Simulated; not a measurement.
# BP (F-43m): V_P, q = +3

How does the lattice of BP (F-43m) respond to V_P at charge +3, and which states lie at the filling edge? The model is a cell of 54 host atoms with 1 P taken out.

Calculated with an electronic-structure code; plane-wave PAW DFT, r2SCAN; relaxation and single points of a defect supercell at fixed charge in a uniform background.

## 1. Starting point

The cell holds 53 atoms: 27 B and 26 P. Its edges and angles: a = 9.479 Å, b = 9.479 Å, c = 9.479 Å, α = 60.0°, β = 60.0°, γ = 60.0°. It derives from BP (space group F-43m). Nearest the centre at fractional (0.250, 0.583, 0.583): B34 at 1.93 Å, B28 at 1.93 Å, B16 at 1.93 Å, B32 at 1.93 Å, P15 at 3.16 Å, P25 at 3.16 Å, P21 at 3.16 Å, P6 at 3.16 Å. The cell carries charge +3.

Screening for the image-charge correction: ε∞ = 9.31, ε0 = 9.42, computed on the host (DFPT, PBEsol, on the r2SCAN cell), and a cell off the functional's own equilibrium shifts the ionic part.

The relaxed host is scaled by −1.5 % along all axes; the dielectric constants are those of the unstrained host.

The cell's shortest repeat is 9.5 Å.

Spin is on, and the cell's moment is fixed at 2 μB.

## 2. Relaxing the atoms, r2SCAN

Random displacements of about 0.05 Å break the site symmetry at the start, so that the relaxation can reach a distorted minimum if there is one. Forces are taken on a 2×2×2 shifted mesh. The cell holds 3 electrons fewer than the neutral one, with a uniform background that keeps it neutral on the whole. The moment is locked at 2 μB to get this spin state; other moments, where tried, are runs of their own.

Contents of qp3_M2.relax/input.yaml:

```yaml
crystal:
  lattice:
    - [0.0, 6.70248788, 6.70248788]
    - [6.70248788, 0.0, 6.70248788]
    - [6.70248788, 6.70248788, 0.0]
  atoms:
    - { symbol: B, position: [0.0, 0.0, 0.0] }
    - { symbol: P, position: [0.25, 0.25, 0.25] }
    - { symbol: B, position: [0.0, 0.0, 0.33333333] }
    - { symbol: P, position: [0.25, 0.25, 0.58333333] }
    - { symbol: B, position: [0.0, 0.0, 0.66666667] }
    - { symbol: P, position: [0.25, 0.25, 0.91666667] }
    - { symbol: B, position: [0.0, 0.33333333, 0.0] }
    - { symbol: P, position: [0.25, 0.58333333, 0.25] }
    - { symbol: B, position: [0.0, 0.33333333, 0.33333333] }
    - { symbol: B, position: [0.0, 0.33333333, 0.66666667] }
    - { symbol: P, position: [0.25, 0.58333333, 0.91666667] }
    - { symbol: B, position: [0.0, 0.66666667, 0.0] }
    - { symbol: P, position: [0.25, 0.91666667, 0.25] }
    - { symbol: B, position: [0.0, 0.66666667, 0.33333333] }
    - { symbol: P, position: [0.25, 0.91666667, 0.58333333] }
    - { symbol: B, position: [0.0, 0.66666667, 0.66666667] }
    - { symbol: P, position: [0.25, 0.91666667, 0.91666667] }
    - { symbol: B, position: [0.33333333, 0.0, 0.0] }
    - { symbol: P, position: [0.58333333, 0.25, 0.25] }
    - { symbol: B, position: [0.33333333, 0.0, 0.33333333] }
    - { symbol: P, position: [0.58333333, 0.25, 0.58333333] }
    - { symbol: B, position: [0.33333333, 0.0, 0.66666667] }
    - { symbol: P, position: [0.58333333, 0.25, 0.91666667] }
    - { symbol: B, position: [0.33333333, 0.33333333, 0.0] }
    - { symbol: P, position: [0.58333333, 0.58333333, 0.25] }
    - { symbol: B, position: [0.33333333, 0.33333333, 0.33333333] }
    - { symbol: P, position: [0.58333333, 0.58333333, 0.58333333] }
    - { symbol: B, position: [0.33333333, 0.33333333, 0.66666667] }
    - { symbol: P, position: [0.58333333, 0.58333333, 0.91666667] }
    - { symbol: B, position: [0.33333333, 0.66666667, 0.0] }
    - { symbol: P, position: [0.58333333, 0.91666667, 0.25] }
    - { symbol: B, position: [0.33333333, 0.66666667, 0.33333333] }
    - { symbol: P, position: [0.58333333, 0.91666667, 0.58333333] }
    - { symbol: B, position: [0.33333333, 0.66666667, 0.66666667] }
    - { symbol: P, position: [0.58333333, 0.91666667, 0.91666667] }
    - { symbol: B, position: [0.66666667, 0.0, 0.0] }
    - { symbol: P, position: [0.91666667, 0.25, 0.25] }
    - { symbol: B, position: [0.66666667, 0.0, 0.33333333] }
    - { symbol: P, position: [0.91666667, 0.25, 0.58333333] }
    - { symbol: B, position: [0.66666667, 0.0, 0.66666667] }
    - { symbol: P, position: [0.91666667, 0.25, 0.91666667] }
    - { symbol: B, position: [0.66666667, 0.33333333, 0.0] }
    - { symbol: P, position: [0.91666667, 0.58333333, 0.25] }
    - { symbol: B, position: [0.66666667, 0.33333333, 0.33333333] }
    - { symbol: P, position: [0.91666667, 0.58333333, 0.58333333] }
    - { symbol: B, position: [0.66666667, 0.33333333, 0.66666667] }
    - { symbol: P, position: [0.91666667, 0.58333333, 0.91666667] }
    - { symbol: B, position: [0.66666667, 0.66666667, 0.0] }
    - { symbol: P, position: [0.91666667, 0.91666667, 0.25] }
    - { symbol: B, position: [0.66666667, 0.66666667, 0.33333333] }
    - { symbol: P, position: [0.91666667, 0.91666667, 0.58333333] }
    - { symbol: B, position: [0.66666667, 0.66666667, 0.66666667] }
    - { symbol: P, position: [0.91666667, 0.91666667, 0.91666667] }
  host:
    repeats: [3, 3, 3]
    atoms:
      - { symbol: B, position: [0.0, 0.0, 0.0] }
      - { symbol: P, position: [0.75, 0.75, 0.75] }
total_charge: 3
basis:
  ecutwfc: 500
  xc_grid: 2
hamiltonian:
  xc: r2scan
  pseudopotentials: { kind: paw, paw: { folder: soft_1 } }
kpoints:
  mp_grid: { grid: [2, 2, 2], shift: [0.5, 0.5, 0.5] }
magnetization:
  spin_polarized: true
  initial_magnetization: 2
  spin_locking: { lock_magnetization: hard }
scf:
  occupations: { method: fixed }
  max_iter: 60
output:
  forces: true
  charged_corrections:
    epsilon: 9.31
    static_epsilon: 9.42
    defect_position: [0.25, 0.583333, 0.583333]
relax:
  f_tol: 0.02
  max_steps: 80
  random_displacement: { amplitude: 0.05, seed: 747 }
checkpoint:
  write: "../qp3_M2.relax.run"
  compress: false
  write_wavefunctions: true
  write_every: 100000
```

Launch:

```console
> dft run input.yaml --threads 4 --pin off --max-ram 7536MiB --backend cpu --events-out ev --progress --plain --runs-dir out
```

Numbers of over 12 decimals in the logs are rounded to 6 here.

Output:

```text
[... repeated set-up lines and file paths are left out, and long positions are rounded to six places ...]
Warning: This run holds its total moment fixed (magnetization.spin_locking.lock_magnetization: hard) and mixes its density by anderson or broyden (scf.mixing.algorithm, typed or taken by auto). [...]
Engine: dft, aarch64-unknown-linux-gnu
Pseudopotentials: kind: paw
Pseudopotential: B, paw, valence charge 3, recommended cutoff 500 eV (meta_gga), soft_1/B.paw
Pseudopotential: P, paw, valence charge 5, recommended cutoff 500 eV (meta_gga), soft_1/P.paw
Functional definition: r2SCAN
  parameter k0 = 0.174
  parameter k1 = 0.065
  parameter a1 = 4.9479
  exchange = r2scan_x(k0 = k0, k1 = k1, a1 = a1)
  correlation = r2scan_c
Crystal: 53 atoms, lattice volume = 602.196 Å³
Basis set: ecut = 500 eV, 15353 PW (Γ), exchange–correlation on 144×144×144 points (8 copies of the dense FFT grid, shifted against one another)
Bands: 158, of which v1, the nominal top of the filled ones, is band 104 counted from 1 (103 counted from 0)
Symmetry: 1 space group operations
k-points: 4 of 8 (time reversal used)
Non-local potential: B, projectors of the file, l = 0: 2, l = 1: 2, l = 2: 1
Non-local potential: P, projectors of the file, l = 0: 2, l = 1: 2, l = 2: 1
PAW form: soft (Blöchl's): semilocal exchange-correlation on the pseudo side does not see the compensation charge
PAW frozen core: B, regenerated for the run's functional (the file was generated under x = pbe(κ = 0.804, μ = 0.219515), c = pbe(β = 0.066725))
PAW frozen core: P, regenerated for the run's functional (the file was generated under x = pbe(κ = 0.804, μ = 0.219515), c = pbe(β = 0.066725))
PAW one-centre angular grid: B, 302 points (default); XC on 223 of its mesh's 2233 points in the sphere
PAW one-centre angular grid: P, 302 points (default); XC on 160 Gauss nodes
Initial density: superposition of atomic densities (chi_scale 0.1, normalization cell)
Starting moments: Σ|m| = 2 μB on 53 of 53 sites
Initial wavefunctions: pseudopotential atomic-orbital guess
Functional: x = r2scan, c = r2scan; τ floored in thin density (d = 2e-4 eV/Å³)
SCF iter   1: F=—  HF=-24021.995286 eV  |F-HF|=—  |Δ(HF+E_count)|=         —  Δρ=4.55e-2 (↑4.55e-2 ↓4.46e-2)  dr2=5.53e1  dr2_τ=1.42e0  dr2_m=2.07e-2  M=2.000 μB ∫|m|=2.000 μB  β_m=1.20  ethr=3.10e-3  ⟨swp⟩=5.0  Hψ=4466  notcnv=0  defer=394
preconditioner: auto → Resta (q_TF=auto, 2.285 Å⁻¹)  ε∞=4.5  [insulator: Δε(μ)=0.117 eV  Ē_g=11.741 eV  n_scr=112 (ndim 8)  ℏωp=21.8 eV  f_vac=0.000  ε∞_Penn≈4.5]
spin=Collinear: Resta preconditioning applied to the charge; magnetization (m = ρ↑ − ρ↓) channel mixes plain (no charge-response kernel on spin).
SCF iter   2: F=—  HF=-24014.492312 eV  |F-HF|=—  |Δ(HF+E_count)|=    7.50e0  Δρ=3.14e-2 (↑3.14e-2 ↓3.08e-2)  dr2=2.42e1  dr2_τ=5.36e-2  dr2_m=3.06e-3  M=2.000 μB ∫|m|=2.063 μB  β_m=1.20  ethr=3.10e-3  ⟨swp⟩=2.5  Hψ=2066  notcnv=0  defer=414  κ⁻¹=1.0e0(r=1)
SCF iter   3: F=—  HF=-24010.967219 eV  |F-HF|=—  |Δ(HF+E_count)|=    3.53e0  Δρ=1.11e-2 (↑1.09e-2 ↓1.11e-2)  dr2=2.92e0  dr2_τ=1.02e-2  dr2_m=2.23e-3  M=2.000 μB ∫|m|=2.111 μB  β_m=1.20  ethr=3.10e-3  ⟨swp⟩=3.0  Hψ=1748  notcnv=0  defer=414  κ⁻¹=5.5e-2(r=2)
SCF iter   4: F=—  HF=-24010.812035 eV  |F-HF|=—  |Δ(HF+E_count)|=   1.55e-1  Δρ=5.44e-3 (↑5.41e-3 ↓5.44e-3)  dr2=7.99e-1  dr2_τ=2.64e-3  dr2_m=5.07e-4  M=2.000 μB ∫|m|=2.073 μB  β_m=1.20  ethr=1.40e-3  ⟨swp⟩=2.2  Hψ=1356  notcnv=0  defer=414  κ⁻¹=1.4e-2(r=3)
SCF iter   5: F=—  HF=-24010.789208 eV  |F-HF|=—  |Δ(HF+E_count)|=   2.28e-2  Δρ=1.74e-3 (↑1.65e-3 ↓1.74e-3)  dr2=7.11e-2  dr2_τ=3.14e-4  dr2_m=2.58e-4  M=2.000 μB ∫|m|=2.055 μB  β_m=1.20  ethr=3.84e-4  ⟨swp⟩=3.1  Hψ=1709  notcnv=0  defer=415  κ⁻¹=9.1e-4(r=4)
SCF iter   6: F=—  HF=-24010.797758 eV  |F-HF|=—  |Δ(HF+E_count)|=   8.55e-3  Δρ=7.84e-4 (↑7.84e-4 ↓7.83e-4)  dr2=1.31e-2  dr2_τ=9.46e-5  dr2_m=6.70e-5  M=2.000 μB ∫|m|=2.063 μB  β_m=1.20  ethr=3.42e-5  ⟨swp⟩=3.5  Hψ=1730  notcnv=0  defer=416  κ⁻¹=2.7e-4(r=5)
SCF iter   7: F=—  HF=-24010.802242 eV  |F-HF|=—  |Δ(HF+E_count)|=   4.48e-3  Δρ=3.87e-4 (↑3.87e-4 ↓3.65e-4)  dr2=1.80e-3  dr2_τ=4.84e-5  dr2_m=1.28e-5  M=2.000 μB ∫|m|=2.064 μB  β_m=1.20  ethr=6.31e-6  ⟨swp⟩=3.0  Hψ=1724  notcnv=0  defer=416  κ⁻¹=3.1e-5(r=6)
SCF iter   8: F=—  HF=-24010.802883 eV  |F-HF|=—  |Δ(HF+E_count)|=   6.41e-4  Δρ=1.83e-4 (↑1.70e-4 ↓1.83e-4)  dr2=4.47e-4  dr2_τ=9.29e-6  dr2_m=4.29e-6  M=2.000 μB ∫|m|=2.061 μB  β_m=1.20  ethr=8.65e-7  ⟨swp⟩=2.4  Hψ=1851  notcnv=0  defer=416  κ⁻¹=8.2e-6(r=7)
SCF iter   9: F=—  HF=-24010.803108 eV  |F-HF|=—  |Δ(HF+E_count)|=   2.25e-4  Δρ=4.28e-5 (↑4.11e-5 ↓4.28e-5)  dr2=2.78e-5  dr2_τ=2.29e-7  dr2_m=1.92e-6  M=2.000 μB ∫|m|=2.061 μB  β_m=1.20  ethr=2.15e-7  ⟨swp⟩=2.5  Hψ=1743  notcnv=0  defer=416  κ⁻¹=1.3e-6(r=8)
SCF iter  10: F=—  HF=-24010.803127 eV  |F-HF|=—  |Δ(HF+E_count)|=   1.95e-5  Δρ=1.71e-5 (↑1.71e-5 ↓1.56e-5)  dr2=6.10e-6  dr2_τ=1.13e-7  dr2_m=1.13e-7  M=2.000 μB ∫|m|=2.062 μB  β_m=1.20  ethr=4.81e-9  ⟨swp⟩=5.0  Hψ=3634  notcnv=0  κ⁻¹=2.9e-7(r=8)
SCF iter  11: F=—  HF=-24010.803127 eV  |F-HF|=—  |Δ(HF+E_count)|=   7.25e-7  Δρ=8.83e-6 (↑7.92e-6 ↓8.83e-6)  dr2=1.38e-6  dr2_τ=4.05e-8  dr2_m=3.13e-8  M=2.000 μB ∫|m|=2.062 μB  β_m=1.20  ethr=2.93e-9  ⟨swp⟩=4.0  Hψ=3029  notcnv=0  κ⁻¹=6.0e-7(r=8)
SCF iter  12: F=-24010.803126 eV  HF=-24010.803126 eV  |F-HF|=2.55e-8  |Δ(HF+E_count)|=   1.28e-7  Δρ=4.44e-6 (↑3.66e-6 ↓4.44e-6)  dr2=3.57e-7  dr2_τ=7.96e-9  dr2_m=6.05e-9  M=2.000 μB ∫|m|=2.062 μB  ethr=6.63e-10  ⟨swp⟩=3.0  Hψ=2421  notcnv=0
SCF 1 converged in 12 iterations: F = -24010.803126 eV  dr2 = 3.57e-7
  greatest PAW one-centre occupation: 0.768 electrons in one spin orbital (limit 2), on the P atom at site 28 (counted from 0), in its partial waves of l = 0
relax step   1: F+E_penalty+E_count = -24010.80312644 eV  Δ(F+E_penalty+E_count) = +0.000e0 eV  max|allowed force component| = 2.346e0 eV/Å  Δτ_max = 0.0000 Å  (12 SCF iters, dr2 threshold 1.00e-5 eV, accepted)
[... the SCF cycles and remarks between the steps are left out from here to the last step ...]
relax step   2: F+E_penalty+E_count = -24012.41420835 eV  Δ(F+E_penalty+E_count) = -1.611e0 eV  max|allowed force component| = 1.013e0 eV/Å  Δτ_max = 0.1008 Å  (8 SCF iters, dr2 threshold 1.00e-4 eV, accepted)
relax step   3: F+E_penalty+E_count = -24013.02635944 eV  Δ(F+E_penalty+E_count) = -6.122e-1 eV  max|allowed force component| = 3.655e-1 eV/Å  Δτ_max = 0.1794 Å  (9 SCF iters, dr2 threshold 6.41e-5 eV, accepted)
relax step   4: F+E_penalty+E_count = -24013.04747693 eV  Δ(F+E_penalty+E_count) = -2.112e-2 eV  max|allowed force component| = 1.896e-1 eV/Å  Δτ_max = 0.0353 Å  (8 SCF iters, dr2 threshold 1.74e-5 eV, accepted)
relax step   5: F+E_penalty+E_count = -24013.06192481 eV  Δ(F+E_penalty+E_count) = -1.445e-2 eV  max|allowed force component| = 1.161e-2 eV/Å  Δτ_max = 0.0142 Å  (6 SCF iters, dr2 threshold 4.68e-6 eV, accepted)
iter 1 solved again at ethr=7.61e-10 eV; its pass at ethr=3.10e-3 eV (dr2=1.58e-6 eV) is discarded
SCF iter   1: F=—  HF=-24013.061925 eV  |F-HF|=—  |Δ(HF+E_count)|=         —  Δρ=7.66e-6 (↑7.41e-6 ↓7.66e-6)  dr2=1.58e-6  dr2_τ=3.68e-9  dr2_m=7.73e-9  M=2.000 μB ∫|m|=2.113 μB  β_m=1.20  ethr=7.61e-10  ⟨swp⟩=1.0  Hψ=2984  notcnv=0  defer=415
SCF iter   2: F=—  HF=-24013.061925 eV  |F-HF|=—  |Δ(HF+E_count)|=   1.48e-7  Δρ=5.74e-6 (↑5.60e-6 ↓5.74e-6)  dr2=9.03e-7  dr2_τ=1.71e-9  dr2_m=7.89e-10  M=2.000 μB ∫|m|=2.113 μB  β_m=1.20  ethr=7.61e-10  ⟨swp⟩=1.6  Hψ=878  notcnv=0  defer=415  κ⁻¹=1.0e0(r=1)
SCF iter   3: F=—  HF=-24013.061925 eV  |F-HF|=—  |Δ(HF+E_count)|=   2.13e-7  Δρ=1.78e-6 (↑1.78e-6 ↓1.67e-6)  dr2=1.04e-7  dr2_τ=4.90e-10  dr2_m=1.79e-9  M=2.000 μB ∫|m|=2.113 μB  β_m=1.20  ethr=4.34e-10  ⟨swp⟩=2.4  Hψ=1432  notcnv=0  defer=415  κ⁻¹=2.2e-2(r=2)
SCF iter   4: F=—  HF=-24013.061925 eV  |F-HF|=—  |Δ(HF+E_count)|=   2.84e-8  Δρ=8.94e-7 (↑8.76e-7 ↓8.94e-7)  dr2=3.03e-8  dr2_τ=1.45e-10  dr2_m=5.03e-10  M=2.000 μB ∫|m|=2.113 μB  β_m=1.20  ethr=4.81e-11  ⟨swp⟩=4.0  Hψ=2960  notcnv=0  κ⁻¹=2.1e-2(r=3)
SCF iter   5: F=-24013.061925 eV  HF=-24013.061925 eV  |F-HF|=1.70e-9  |Δ(HF+E_count)|=   5.35e-9  Δρ=4.67e-7 (↑4.67e-7 ↓3.96e-7)  dr2=5.00e-9  dr2_τ=2.06e-11  dr2_m=9.44e-11  M=2.000 μB ∫|m|=2.113 μB  ethr=1.46e-11  ⟨swp⟩=3.4  Hψ=2731  notcnv=0
SCF 6 converged in 5 iterations: F = -24013.061925 eV  dr2 = 5.00e-9
relax step   6: F+E_penalty+E_count = -24013.06192520 eV  Δ(F+E_penalty+E_count) = -3.945e-7 eV  max|allowed force component| = 1.167e-2 eV/Å  Δτ_max = 0.0000 Å  (5 SCF iters, accepted)
NSCF: frozen V_eff on 4 k-points
the band table was solved once a step of the walk had ended and its energy, with any forces and stress, was formed, with the checks that follow a solve (7992 applications of the Hamiltonian). They found nothing against the state; [...]
iter 1 solved again at ethr=2.41e-12 eV; its pass at ethr=3.10e-3 eV (dr2=5.01e-9 eV) is discarded
SCF iter   1: F=—  HF=-24013.061925 eV  |F-HF|=—  |Δ(HF+E_count)|=         —  Δρ=4.67e-7 (↑4.67e-7 ↓3.96e-7)  dr2=5.02e-9  dr2_τ=2.06e-11  dr2_m=9.36e-11  M=2.000 μB ∫|m|=2.113 μB  β_m=1.20  ethr=2.41e-12  ⟨swp⟩=1.0  Hψ=3520  notcnv=0
SCF iter   2: F=-24013.061925 eV  HF=-24013.061925 eV  |F-HF|=1.15e-9  |Δ(HF+E_count)|=   1.21e-9  Δρ=3.38e-7 (↑3.38e-7 ↓3.11e-7)  dr2=3.12e-9  dr2_τ=7.61e-12  dr2_m=1.21e-11  M=2.000 μB ∫|m|=2.113 μB  ethr=2.41e-12  ⟨swp⟩=2.6  Hψ=2133  notcnv=0
SCF 7 converged in 2 iterations: F = -24013.061925 eV  dr2 = 3.12e-9
NSCF: frozen V_eff on 4 k-points
the band table was solved once a step of the walk had ended and its energy, with any forces and stress, was formed, with the checks that follow a solve (4775 applications of the Hamiltonian). They found nothing against the state; [...]
SCF converged after 2 iterations
Stability not checked: this state was not tested for a lower state beside it, because the mixer in use, unlike msr1, does not test its closes by its own steps (another_mixer; see scf.mixing.algorithm and scf.lower_state_search)
Magnetization: 2.0000 μB (105.0000 up, 103.0000 down)
Absolute magnetization: 2.1160 μB (∫|ρ↑−ρ↓|, with the PAW one-centre terms)
Spin contamination: 0.0123 ħ² per cell (⟨S²⟩ above its minimum at these occupations)
Per-site moments (μB) at R_I (Å): [(0.019856, 0.792193), (0.00849802, 0.792877), (0.018953, 0.791115), [... 50 left out ...]
Free energy (F): -24013.061925 eV
Harris-Foulkes:  -24013.061925 eV  (|F-HF|=1.15e-9)
Internal energy: -24013.061925 eV  (E = F + TS)
E sigma→0 (E₀):  -24013.061925 eV
Fermi energy:    8.874564 (↑ 8.949979, ↓ 8.517977) eV
--- Per-component energies (eV) ---
  E_band       = 500.678135
  E_kinetic    = 3179.276424
  E_local      = -1804.203421  (includes V_loc(G=0)·N_el)
  E_nonlocal   = 1020.830722
  E_hartree    = 547.349542
  E_xc         = -2653.233497
  E_vxc        = -2850.247782  (∫ρ·V_xc dr)
  E_paw        = -16866.601076  (= ΣΔE_a)
  E_vpaw       = -268.942638  (= ΣTr[D̂ρ^β])
  E_aug_tail   = 0.000008  (compensation charges beyond the density's cutoff)
  E_vtau       = 129.265415  (kinetic-family band-sum trace: ∫τ·v_τ [+ j·A + Jᵃ·Aᵃ] dr)
  E_ewald      = -7433.620788
  E_core_change = -2.859838  (= ΣΔE_core)
  E_smearing   = -0.000000  (= −TS)
  E_closure    = 0.000000  (closes the sum)
  E_deformation_potential = 49.788308  (in the stress; not in F)
  Σ components = -24013.061925   (vs F -24013.061925, Δ=0.00e0)
--- Forces (eV/Å), atoms counted from 1 ---
  atom   1  B      0.00354508     0.00371520     0.00789267
  atom   2  P     -0.00024783    -0.01168206     0.00053115
  [... 3 atoms left out ...]
  atom   6  P     -0.00111304     0.00230490    -0.00428797
  [... 4 atoms left out ...]
  atom  11  P      0.00712493    -0.00215558    -0.01104101
  [... 1 atom left out ...]
  atom  13  P     -0.00093963    -0.00432265     0.00686705
  [... 1 atom left out ...]
  atom  15  P     -0.00747561     0.00384260    -0.01100082
  atom  16  B      0.00479134     0.00383572     0.00136039
  [... 10 atoms left out ...]
  atom  27  P     -0.00630325    -0.00610078    -0.00006552
  atom  28  B      0.00216631     0.00179514    -0.00414862
  [... 3 atoms left out ...]
  atom  32  B     -0.00163008     0.00598480    -0.00316356
  [... 1 atom left out ...]
  atom  34  B      0.00467881    -0.00310543     0.00554715
  [... 16 atoms left out ...]
  atom  51  P     -0.00345570     0.00000297     0.00286541
  [... 2 atoms left out ...]
  max |Σ_I F_I| component: 1.62e-3 eV/Å
--- Charged-cell corrections in eV (Makov–Payne, q = +3.000 e, ε = 9.420) ---
  F (periodic)     = -24013.061925  (uncorrected; the corrections below are reported, never added to it)
  E_corr1          = +2.352738  (monopole, q²α_M/2εL)
  F Makov-Payne    = -24010.709187  (F + E_corr1; no measured alignment; for a localised charge, not one spread in a band: unchecked)
  no potential alignment in this run, which stands beside a crystal: run the host's input off dft write-host-input, and read the two finished runs by dft place-levels (neither reads a slab, a wire or a sheet, whose cell leaves a vacuum)
--- Band table (eV; the first three rows and the last of 8) ---
  k-point 0 ↑: bands = ["-7.0053", "-5.9597", "-5.3282", "-5.3280", [... 150 left out ...] "15.6683", "15.8655", "16.2519", "16.2520"]
  k-point 1 ↑: bands = ["-6.6574", "-6.3019", "-5.9386", "-5.6562", [... 150 left out ...] "15.9619", "15.9832", "16.1037", "16.1341"]
  [... further k-points left out ...]
--- Relaxed structure (6 steps of the walk, 6 accepted, 0 SCFs on fresh bases) ---
  F+E_penalty+E_count = -24013.06192520 eV   max|allowed force component| = 1.167e-2 eV/Å
  atoms:
    - { symbol: B, position: [0.000763, -0.000911, -0.000469] }
    - { symbol: P, position: [0.251634, 0.249483, 0.250049] }
    [... 3 atoms left out ...]
    - { symbol: P, position: [0.249384, 0.251861, 0.918408] }
    [... 4 atoms left out ...]
    - { symbol: P, position: [0.249520, 0.580834, 0.917809] }
    [... 1 atom left out ...]
    - { symbol: P, position: [0.249391, 0.917963, 0.252267] }
    [... 1 atom left out ...]
    - { symbol: P, position: [0.249472, 0.917469, 0.581250] }
    - { symbol: B, position: [-0.027804, 0.675758, 0.676139] }
    [... 10 atoms left out ...]
    - { symbol: P, position: [0.586036, 0.580852, 0.581310] }
    - { symbol: B, position: [0.344338, 0.303685, 0.676146] }
    [... 3 atoms left out ...]
    - { symbol: B, position: [0.344388, 0.675781, 0.303940] }
    [... 1 atom left out ...]
    - { symbol: B, position: [0.343627, 0.674987, 0.675422] }
    [... 16 atoms left out ...]
    - { symbol: P, position: [0.920413, 0.918003, 0.581234] }
    [... 2 atoms left out ...]
```

The job ended after 4.9 min (4 threads of Arm Neoverse V2, shared host; peak memory 3.3 GiB).

Step by step:

```tsv
step	energy less that of the first step (eV)	largest force component (eV/Å)
1	0.0000	2.3458
2	-1.6111	1.0131
3	-2.2232	0.3655
4	-2.2444	0.1896
5	-2.2588	0.0116
6	-2.2588	0.0117
```

The atoms that moved most (Å, from the sites as typed, ahead of the random displacement, the mean shift of all atoms taken out):

```tsv
atom	dx	dy	dz	length
B32	-0.130	-0.130	0.131	0.226
B16	0.131	-0.130	-0.129	0.225
B28	-0.129	0.131	-0.129	0.224
B34	0.121	0.121	0.121	0.209
P6	0.030	0.001	0.004	0.031
P25	0.004	0.030	0.001	0.031
P51	0.001	0.004	0.030	0.030
P13	0.030	0.004	0.001	0.030
```

The largest force component ends at 0.0117 eV/Å, within the tolerance of 0.02 eV/Å. The energy fell by 2.26 eV, counted from the randomly displaced start.

Neighbours of the ideal centre at the end:

```tsv
atom	distance (Å)
B34	2.147
B16	2.150
B32	2.162
B28	2.164
P45	3.145
P51	3.148
P47	3.150
P8	3.153
P4	3.154
P15	3.155
P13	3.155
P11	3.156
P6	3.159
P27	3.164
P25	3.165
P21	3.167
```

(Part 1 of 2 ends here.)

[Logs are printed without paths, hosts, clocks, repeated set-up lines and the standing remarks that a program may print on its own settings, such as how far it seeks lower states.]

[Hosts, paths, dates, database ids (printed as entryN), source tags and the programs' standing remarks are cut or masked in the printed files.]

[A defect's name tells the site on which it was built; relaxed atoms can leave that site.]

[For some hosts the program warned that the k-mesh of the response run may be too coarse for force constants and the static dielectric constant; such warnings are not shown here.]
